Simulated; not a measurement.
# The false plateau in GW convergence: SrHfO3 (Pm-3m)

Wanted: the G0W0 gap of SrHfO3 (Pm-3m) over a grid of bands and cutoffs.

Calculated with an electronic-structure code; G0W0 on LDA, plane waves, PAW; PAW set soft_1.

**1. The structure**

The structure is cubic, space group Pm-3m (No. 221). Conventional cell: a = 4.114 Å, b = 4.114 Å, c = 4.114 Å, α = 90.00°, β = 90.00°, γ = 90.00°. Nearest to Sr lie 12 O at 2.91 Å. Nearest to Hf lie 6 O at 2.06 Å. Nearest to O lie 2 Hf at 2.06 Å and 4 Sr at 2.91 Å. Farther neighbours and most contacts between anions are not listed.

The cell and positions come from the Crystallography Open Database and are kept as given unless a step says otherwise. Spin-orbit coupling is left out unless a step names it.

**2. 55 empty bands, screening to 50 eV**

Now the one-shot GW correction: screening in the RPA, then the self-energy of the levels asked for. This step takes PAW set soft_1 files.

input.yaml reads:

```yaml
crystal:
  lattice:
    - [4.1138, 0.0, 0.0]
    - [0.0, 4.1138, 0.0]
    - [0.0, 0.0, 4.1138]
  atoms:
    - { symbol: Sr, position: [0.5, 0.5, 0.5] }
    - { symbol: Hf, position: [0.0, 0.0, 0.0] }
    - { symbol: O, position: [0.5, 0.0, 0.0] }
    - { symbol: O, position: [0.0, 0.5, 0.0] }
    - { symbol: O, position: [0.0, 0.0, 0.5] }
kpoints:
  mp_grid: { grid: [4, 4, 4] }
hamiltonian:
  xc: lda
  pseudopotentials: { kind: paw, paw: { folder: soft_1 }, xc_functional: pbe }
scf:
  occupations: { method: fixed }
gw:
  n_empty_bands: 55
  ecut_chi: 50
  qp_bands: [v2, c2]
  qp_kpoints: band_edges
  screening: { model: contour_deformation }
```

Run with:

```sh
$ dft run input.yaml --threads 4 --pin off --max-ram 138240MiB --backend cuda --events-out ev --progress --plain --runs-dir out --devices 1 --max-vram 26GiB
```

Numbers of over 12 decimals in the logs are rounded to 6 here.

The log of the run:

```text
GPUs: using 1 of 1 available (devices: 1).
Engine: dft, x86_64-unknown-linux-gnu
Pseudopotentials: kind: paw
Pseudopotential: Sr, paw, valence charge 10, recommended cutoff 420 eV (normal), soft_1/Sr.paw
Pseudopotential: Hf, paw, valence charge 26, recommended cutoff 420 eV (normal), soft_1/Hf.paw
Pseudopotential: O, paw, valence charge 6, recommended cutoff 420 eV (normal), soft_1/O.paw
Functional definition: SPW92
  exchange = slater_x
  correlation = pw_c
device memory: the entry about to start is reckoned to put 1.4 GiB on a device that reports 69.2 GiB free (of which the cap on the GPU budget leaves the run 26.0 GiB)
GPU FFT provider: cuFFT
GPU libraries: cuBLAS 13.8.2, cuFFT 12.4.0, cuSOLVER 12.3.4
Crystal: 5 atoms, lattice volume = 69.619 Å³
Basis set: ecut = 420 eV, 1357 PW (Γ)
Bands: 33, of which v1, the nominal top of the filled ones, is band 27 counted from 1 (26 counted from 0)
Symmetry: 48 space group operations
Space group: Pm-3m (ITA 221), of the structure as read, at distance tolerance 4.1e-5 Å
k-points: 10 of 64
Non-local potential: Sr, projectors of the file, l = 0: 3, l = 1: 2, l = 2: 2
Non-local potential: Hf, projectors of the file, l = 0: 3, l = 1: 2, l = 2: 2, l = 3: 3
Non-local potential: O, projectors of the file, l = 0: 2, l = 1: 2, l = 2: 1
PAW form: soft (Blöchl's): semilocal exchange-correlation on the pseudo side does not see the compensation charge
PAW frozen core: Sr, regenerated for the run's functional, and the local potential with it (the file was generated under x = pbe(κ = 0.804, μ = 0.219515), c = pbe(β = 0.066725))
PAW frozen core: Hf, regenerated for the run's functional, and the local potential with it (the file was generated under x = pbe(κ = 0.804, μ = 0.219515), c = pbe(β = 0.066725))
PAW frozen core: O, regenerated for the run's functional, and the local potential with it (the file was generated under x = pbe(κ = 0.804, μ = 0.219515), c = pbe(β = 0.066725))
PAW one-centre angular grid: Sr, 110 points (default); XC on 64 Gauss nodes
PAW one-centre angular grid: Hf, 590 points (default); XC on 64 Gauss nodes
PAW one-centre angular grid: O, 110 points (default); XC on 64 Gauss nodes
Initial density: superposition of atomic densities (chi_scale 0.1, normalization cell, long waves kept (reshape's long-wave potential 0.00 eV rms))
Initial wavefunctions: pseudopotential atomic-orbital guess
GPU buffer pool allocated for 27000 grid points (all kernels)
GPU transforms: local potential and band sums: pruned to the plane-wave sphere, on 27×27×27
Functional: x = slater, c = lda
SCF iter   1: F=—  HF=-20598.510228 eV  |F-HF|=—  |Δ(HF+E_count)|=         —  Δρ=9.21e-2  dr2=4.90e0  ethr=3.10e-3  ⟨swp⟩=5.1  Hψ=1218  notcnv=0  defer=30
preconditioner: auto → Resta (q_TF=auto, 2.615 Å⁻¹)  ε∞=4.7  [insulator: Δε(μ)=2.129 eV  Ē_g=15.412 eV  n_scr=18 (ndim 8)  ℏωp=29.5 eV  f_vac=0.000  ε∞_Penn≈4.7]
SCF iter   2: F=—  HF=-20597.357231 eV  |F-HF|=—  |Δ(HF+E_count)|=    1.15e0  Δρ=3.39e-2  dr2=7.02e-1  ethr=3.10e-3  ⟨swp⟩=2.9  Hψ=739  notcnv=0  defer=31
SCF iter   3: F=—  HF=-20597.165274 eV  |F-HF|=—  |Δ(HF+E_count)|=   1.92e-1  Δρ=1.84e-2  dr2=2.08e-1  ethr=1.30e-3  ⟨swp⟩=2.0  Hψ=508  notcnv=0  defer=33
SCF iter   4: F=—  HF=-20597.118260 eV  |F-HF|=—  |Δ(HF+E_count)|=   4.70e-2  Δρ=5.76e-3  dr2=1.22e-2  ethr=3.85e-4  ⟨swp⟩=3.1  Hψ=633  notcnv=0  defer=36
SCF iter   5: F=—  HF=-20597.122392 eV  |F-HF|=—  |Δ(HF+E_count)|=   4.13e-3  Δρ=2.17e-3  dr2=2.86e-3  ethr=2.26e-5  ⟨swp⟩=2.1  Hψ=565  notcnv=0  defer=37
SCF iter   6: F=—  HF=-20597.121548 eV  |F-HF|=—  |Δ(HF+E_count)|=   8.44e-4  Δρ=3.79e-4  dr2=1.03e-4  ethr=5.29e-6  ⟨swp⟩=2.1  Hψ=607  notcnv=0  defer=37
SCF iter   7: F=—  HF=-20597.121632 eV  |F-HF|=—  |Δ(HF+E_count)|=   8.38e-5  Δρ=1.38e-4  dr2=1.28e-5  ethr=1.92e-7  ⟨swp⟩=2.2  Hψ=598  notcnv=0  defer=33
[...]
NSCF: frozen V_eff on 10 k-points
G₀W₀ screening: q 1/10
[... further progress lines ...]
SCF converged after 9 iterations
Free energy (F): -20597.121635 eV
Harris-Foulkes:  -20597.121635 eV  (|F-HF|=4.68e-8)
Internal energy: -20597.121635 eV  (E = F + TS)
E sigma→0 (E₀):  -20597.121635 eV
Fermi energy:    10.024861 eV
--- Per-component energies (eV) ---
  E_band       = -169.301173
  E_kinetic    = 1142.345066
  E_local      = -9547.436490  (includes V_loc(G=0)·N_el)
  E_nonlocal   = 479.118148
  E_hartree    = 4346.843418
  E_xc         = -650.121963
  E_vxc        = -683.369512  (∫ρ·V_xc dr)
  E_paw        = -10506.986606  (= ΣΔE_a)
  E_vpaw       = -253.640357  (= ΣTr[D̂ρ^β])
  E_aug_tail   = 0.002473  (compensation charges beyond the density's cutoff)
  E_ewald      = -5863.927668
  E_core_change = 3.041987  (= ΣΔE_core)
  E_smearing   = -0.000000  (= −TS)
  E_closure    = -0.000000  (closes the sum)
  Σ components = -20597.121635   (vs F -20597.121635, Δ=0.00e0)
--- Band table (eV; the first three rows and the last of 10) ---
  k-point 0: bands = [... 23 lower, 9.0500, 9.8362, 9.8362, 9.8362, 13.6639, 13.6639, 13.6639, 14.5000, ... 2 higher]
  k-point 1: bands = [... 23 lower, 8.5163, 8.6845, 9.6996, 9.6996, 13.9101, 14.9759, 14.9759, 15.5409, ... 2 higher]
  k-point 2: bands = [... 23 lower, 7.9931, 8.3731, 9.6301, 9.6301, 14.2264, 16.4163, 16.5255, 16.5255, ... 2 higher]
  k-point 9: bands = [... 23 lower, 6.5012, 10.0249, 10.0249, 10.0249, 16.1883, 16.1883, 16.1883, 18.1515, ... 2 higher]
--- G₀W₀: contour deformation, 6 samples at zero and on the imaginary axis and 1 off it, 64 q-points, 55 empty bands' worth ---
  eigenvalues of the whole cell's RPA ε∞ on this k-mesh (on a slab, of 1 + 4πα/V) = 4.5343, 4.5343, 4.5343; static W/v taken at q = 0 is 0.220543
  bands read: the sum over 82 bands ends inside a degenerate multiplet in 3 slots, whose members it reads at an even weight; the widest, k=0: bands 81 to 83 (counted from 1) at 2/3 each
  gw.qp_kpoints: band_edges: 7 of 10 stored k-points solved, in 1 pass; an edge of the gap read off the rows below is read off those points alone
    valence top: of the k-points left out ik 6 came nearest to being solved in a further pass, in band 27 (counted from 1, as in the quasiparticle table): it holds the edge there only if its correction is more favourable than any solved in that band by at least 0.515 eV; those differ by 0.104 eV
    conduction bottom: of the k-points left out ik 3 came nearest to being solved in a further pass, in band 29 (counted from 1, as in the quasiparticle table): it holds the edge there only if its correction is more favourable than any solved in that band by at least 1.449 eV; those differ by 0.365 eV
    ik  band        ε_KS         Σx   Σc(E_QP)       V_xc       Z   E_QP_lin       E_QP  E_QP is
     0    26      9.8362   -27.9716     4.9774   -22.7656  0.7717     9.6071     9.6077  root
     0    27      9.8362   -27.9716     4.9774   -22.7656  0.7717     9.6071     9.6077  root
     0    28     13.6639    -9.7614    -4.0496   -15.5334  0.8308    15.4149    15.3863  root
     0    29     13.6639    -9.7614    -4.0496   -15.5334  0.8308    15.4149    15.3863  root
     1    26      9.6996   -27.8594     4.9869   -22.6297  0.7714     9.4561     9.4568  root
     1    27      9.6996   -27.8594     4.9869   -22.6297  0.7714     9.4561     9.4568  root
     1    28     13.9101   -10.0615    -4.1153   -15.9351  0.8287    15.6993    15.6683  root
     1    29     14.9759   -11.3810    -4.0361   -17.2559  0.8164    16.8531    16.8147  root
     2    26      9.6301   -27.8796     5.0188   -22.6055  0.7710     9.3739     9.3747  root
     2    27      9.6301   -27.8796     5.0188   -22.6055  0.7710     9.3739     9.3747  root
     2    28     14.2264   -10.6017    -4.2101   -16.6234  0.8252    16.0728    16.0380  root
     2    29     16.4163    -8.4178    -4.1375   -14.2316  0.8219    18.1252    18.0925  root
     5    26      9.1597   -28.1126     5.1640   -22.6453  0.7712     8.8553     8.8565  root
     5    27      9.9527   -25.4512     4.7266   -20.5605  0.7656     9.7883     9.7886  root
[...]
8    29     16.5236   -10.6249    -4.2363   -16.7479  0.8112    18.4574    18.4103  root
     9    26     10.0249   -25.6385     4.7470   -20.7402  0.7657     9.8732     9.8734  root
     9    27     10.0249   -25.6385     4.7470   -20.7402  0.7657     9.8732     9.8734  root
     9    28     16.1883    -7.6165    -4.2092   -13.5270  0.8337    17.9211    17.8895  root
     9    29     16.1883    -7.6165    -4.2092   -13.5270  0.8337    17.9211    17.8895  root
```

Elapsed: 5.6 s, on 1 × NVIDIA H100 80GB HBM3 (shared by 3 runs) with 4 threads of AMD EPYC 7R13 (Zen 3), shared host; peak memory 1 GiB; 6.6 s of CPU time.

In the SCF lines HF is the Harris–Foulkes energy and dr2 the Hartree energy of the density residual, in eV; the loop may stop once dr2 is under the threshold and the program's other checks hold. Hψ counts applications of the Hamiltonian.

Numbers from this step:

```
bands summed                                 : 82
RPA ε∞ on this mesh (eigenvalues)            : 4.534, 4.534, 4.534
plane waves in the screening matrix          : 57
q-points in the mesh                         : 64
G0W0 gap on the mesh                         : 5.513 eV
k of the valence top                         : -0.5, -0.5, -0.5
k of the conduction bottom                   : 0, 0, 0
starting gap on the mesh                     : 3.639 eV
Z at the valence top                         : 0.7657
Z at the conduction bottom                   : 0.8308
least direct G0W0 gap on the computed points : 5.779 eV
```

The gap on the mesh goes from 3.64 eV to 5.51 eV, a correction of +1.87 eV. Between the two edge states, bare exchange in place of the xc potential would open the gap by 10.67 eV, and correlation takes back 8.80 eV.

**3. 290 empty bands, screening to 50 eV**

Changes to input.yaml since step 2:

```diff
@@ -19,3 +19,3 @@
 gw:
-  n_empty_bands: 55
+  n_empty_bands: 290
   ecut_chi: 50
```

The log of the run:

```text
GPUs: using 1 of 1 available (devices: 1).
[...]
GPU FFT provider: cuFFT
GPU libraries: cuBLAS 13.8.2, cuFFT 12.4.0, cuSOLVER 12.3.4
Crystal: 5 atoms, lattice volume = 69.619 Å³
Basis set: ecut = 420 eV, 1357 PW (Γ)
Bands: 33, of which v1, the nominal top of the filled ones, is band 27 counted from 1 (26 counted from 0)
Symmetry: 48 space group operations
[...]
k-points: 10 of 64
[...]
1    29     14.9759   -11.3810    -4.5069   -17.2559  0.8148    16.3636    16.3439  root
[...]
9    26     10.0249   -25.6385     4.5065   -20.7402  0.7656     9.6311     9.6330  root
     9    27     10.0249   -25.6385     4.5065   -20.7402  0.7656     9.6311     9.6330  root
     9    28     16.1883    -7.6165    -4.6165   -13.5270  0.8316    17.4996    17.4823  root
     9    29     16.1883    -7.6165    -4.6165   -13.5270  0.8316    17.4996    17.4823  root
[key lines of the parts left out:]
SCF converged after 9 iterations
Free energy (F): -20597.121635 eV
Fermi energy:    10.024861 eV
```

The job ended after 8.9 s (1 × NVIDIA H100 80GB HBM3 (shared by 3 runs) with 4 threads; peak memory 1.2 GiB; 10 s of CPU time).

Numbers from this step:

- bands summed: 317
- RPA ε∞ on this mesh (eigenvalues): 4.543, 4.543, 4.543
- plane waves in the screening matrix: 57
- G0W0 gap on the mesh: 5.281 eV
- k of the valence top: -0.5, -0.5, -0.5
- k of the conduction bottom: 0, 0, 0
- starting gap on the mesh: 3.639 eV
- least direct G0W0 gap on the computed points: 5.553 eV

Against the run with 4×4×4 mesh, 55 empty bands, screening to 50 eV, PAW set soft_1 files, the gap moves by −0.23 eV.

**4. 158 empty bands, screening to 100 eV**

Another rung: the empty bands reach about as high as the screening cutoff, so the two stay in balance.

Changes to input.yaml since step 3:

```diff
@@ -19,4 +19,4 @@
 gw:
-  n_empty_bands: 290
-  ecut_chi: 50
+  n_empty_bands: 158
+  ecut_chi: 100
   qp_bands: [v2, c2]
```

The log of the run:

```text
GPUs: using 1 of 1 available (devices: 1).
[...]
GPU FFT provider: cuFFT
GPU libraries: cuBLAS 13.8.2, cuFFT 12.4.0, cuSOLVER 12.3.4
Crystal: 5 atoms, lattice volume = 69.619 Å³
Basis set: ecut = 420 eV, 1357 PW (Γ)
Bands: 33, of which v1, the nominal top of the filled ones, is band 27 counted from 1 (26 counted from 0)
Symmetry: 48 space group operations
[...]
k-points: 10 of 64
[...]
1    29     14.9759   -11.3810    -4.4378   -17.2559  0.8103    16.4353    16.4130  root
[...]
9    26     10.0249   -25.6385     4.4934   -20.7402  0.7570     9.6179     9.6199  root
     9    27     10.0249   -25.6385     4.4934   -20.7402  0.7570     9.6179     9.6199  root
     9    28     16.1883    -7.6165    -4.5429   -13.5270  0.8300    17.5752    17.5558  root
     9    29     16.1883    -7.6165    -4.5429   -13.5270  0.8300    17.5752    17.5558  root
[key lines of the parts left out:]
SCF converged after 9 iterations
Free energy (F): -20597.121635 eV
Fermi energy:    10.024861 eV
```

It took 6.7 s on 1 × NVIDIA H100 80GB HBM3 (shared by 3 runs) with 4 threads; peak memory 1.1 GiB.

The G0W0 gap on the mesh is 5.377 eV.

**5. 821 empty bands, screening to 100 eV**

Changes to input.yaml since step 4:

```diff
@@ -19,3 +19,3 @@
 gw:
-  n_empty_bands: 158
+  n_empty_bands: 821
   ecut_chi: 100
```

The log of the run:

```text
GPUs: using 1 of 1 available (devices: 1).
[...]
GPU FFT provider: cuFFT
GPU libraries: cuBLAS 13.8.2, cuFFT 12.4.0, cuSOLVER 12.3.4
Crystal: 5 atoms, lattice volume = 69.619 Å³
Basis set: ecut = 420 eV, 1357 PW (Γ)
Bands: 33, of which v1, the nominal top of the filled ones, is band 27 counted from 1 (26 counted from 0)
Symmetry: 48 space group operations
[...]
k-points: 10 of 64
[...]
1    29     14.9759   -11.3810    -4.6582   -17.2559  0.8096    16.2081    16.1927  root
[...]
9    26     10.0249   -25.6385     4.3269   -20.7402  0.7567     9.4493     9.4533  root
     9    27     10.0249   -25.6385     4.3269   -20.7402  0.7567     9.4493     9.4533  root
     9    28     16.1883    -7.6165    -4.7020   -13.5270  0.8294    17.4115    17.3967  root
     9    29     16.1883    -7.6165    -4.7020   -13.5270  0.8294    17.4115    17.3967  root
[key lines of the parts left out:]
SCF converged after 9 iterations
Free energy (F): -20597.121635 eV
Fermi energy:    10.024861 eV
```

It took 19 s on 1 × NVIDIA H100 80GB HBM3 (shared by 3 runs) with 4 threads; peak memory 1.6 GiB; 26 s of CPU time.

The G0W0 gap on the mesh is 5.334 eV.

**6. 55 empty bands, screening to 150 eV**

Changes to input.yaml since step 5:

```diff
@@ -19,4 +19,4 @@
 gw:
-  n_empty_bands: 821
-  ecut_chi: 100
+  n_empty_bands: 55
+  ecut_chi: 150
   qp_bands: [v2, c2]
```

The log of the run:

```text
GPUs: using 1 of 1 available (devices: 1).
[...]
GPU FFT provider: cuFFT
GPU libraries: cuBLAS 13.8.2, cuFFT 12.4.0, cuSOLVER 12.3.4
Crystal: 5 atoms, lattice volume = 69.619 Å³
Basis set: ecut = 420 eV, 1357 PW (Γ)
Bands: 33, of which v1, the nominal top of the filled ones, is band 27 counted from 1 (26 counted from 0)
Symmetry: 48 space group operations
[...]
k-points: 10 of 64
[...]
1    29     14.9759   -11.3810    -3.9124   -17.2559  0.8118    16.9839    16.9385  root
[...]
9    26     10.0249   -25.6385     4.8589   -20.7402  0.7538     9.9854     9.9854  root
     9    27     10.0249   -25.6385     4.8589   -20.7402  0.7538     9.9854     9.9854  root
     9    28     16.1883    -7.6165    -4.0957   -13.5270  0.8320    18.0393    18.0030  root
     9    29     16.1883    -7.6165    -4.0957   -13.5270  0.8320    18.0393    18.0030  root
[key lines of the parts left out:]
SCF converged after 9 iterations
Free energy (F): -20597.121635 eV
Fermi energy:    10.024861 eV
```

The job ended after 12 s (1 × NVIDIA H100 80GB HBM3 (shared by 3 runs) with 4 threads; peak memory 1.1 GiB).

The G0W0 gap on the mesh is 5.539 eV.

**7. 290 empty bands, screening to 150 eV**

Changes to input.yaml since step 6:

```diff
@@ -19,3 +19,3 @@
 gw:
-  n_empty_bands: 55
+  n_empty_bands: 290
   ecut_chi: 150
```

The log of the run:

```text
GPUs: using 1 of 1 available (devices: 1).
[...]
GPU FFT provider: cuFFT
GPU libraries: cuBLAS 13.8.2, cuFFT 12.4.0, cuSOLVER 12.3.4
Crystal: 5 atoms, lattice volume = 69.619 Å³
Basis set: ecut = 420 eV, 1357 PW (Γ)
Bands: 33, of which v1, the nominal top of the filled ones, is band 27 counted from 1 (26 counted from 0)
Symmetry: 48 space group operations
[...]
k-points: 10 of 64
[...]
1    29     14.9759   -11.3810    -4.5962   -17.2559  0.8086    16.2720    16.2547  root
[...]
9    26     10.0249   -25.6385     4.3014   -20.7402  0.7527     9.4234     9.4278  root
     9    27     10.0249   -25.6385     4.3014   -20.7402  0.7527     9.4234     9.4278  root
     9    28     16.1883    -7.6165    -4.6581   -13.5270  0.8288    17.4566    17.4407  root
     9    29     16.1883    -7.6165    -4.6581   -13.5270  0.8288    17.4566    17.4407  root
[key lines of the parts left out:]
SCF converged after 9 iterations
Free energy (F): -20597.121635 eV
Fermi energy:    10.024861 eV
```

Elapsed: 7.8 s, on 1 × NVIDIA H100 80GB HBM3 (shared by 3 runs) with 4 threads; peak memory 1.3 GiB.

The G0W0 gap on the mesh is 5.436 eV.

(Continued in part 2 of 2.)

[Paths, hosts, dates, memory and timing lines, banners, echoed tables and standing remarks are left out of the program output.]

[Logs are printed without paths, hosts, clocks, repeated set-up lines and the standing remarks that a program may print on its own settings, such as how far it seeks lower states.]

[Runs of the session that timed out or met a known fault of the program may be left out.]

[Cells called generated may have been cut or substituted from an entry of the Crystallography Open Database or the Materials Project.]

[Hosts, paths, dates, database ids (printed as entryN), source tags and the programs' standing remarks are cut or masked in the printed files.]
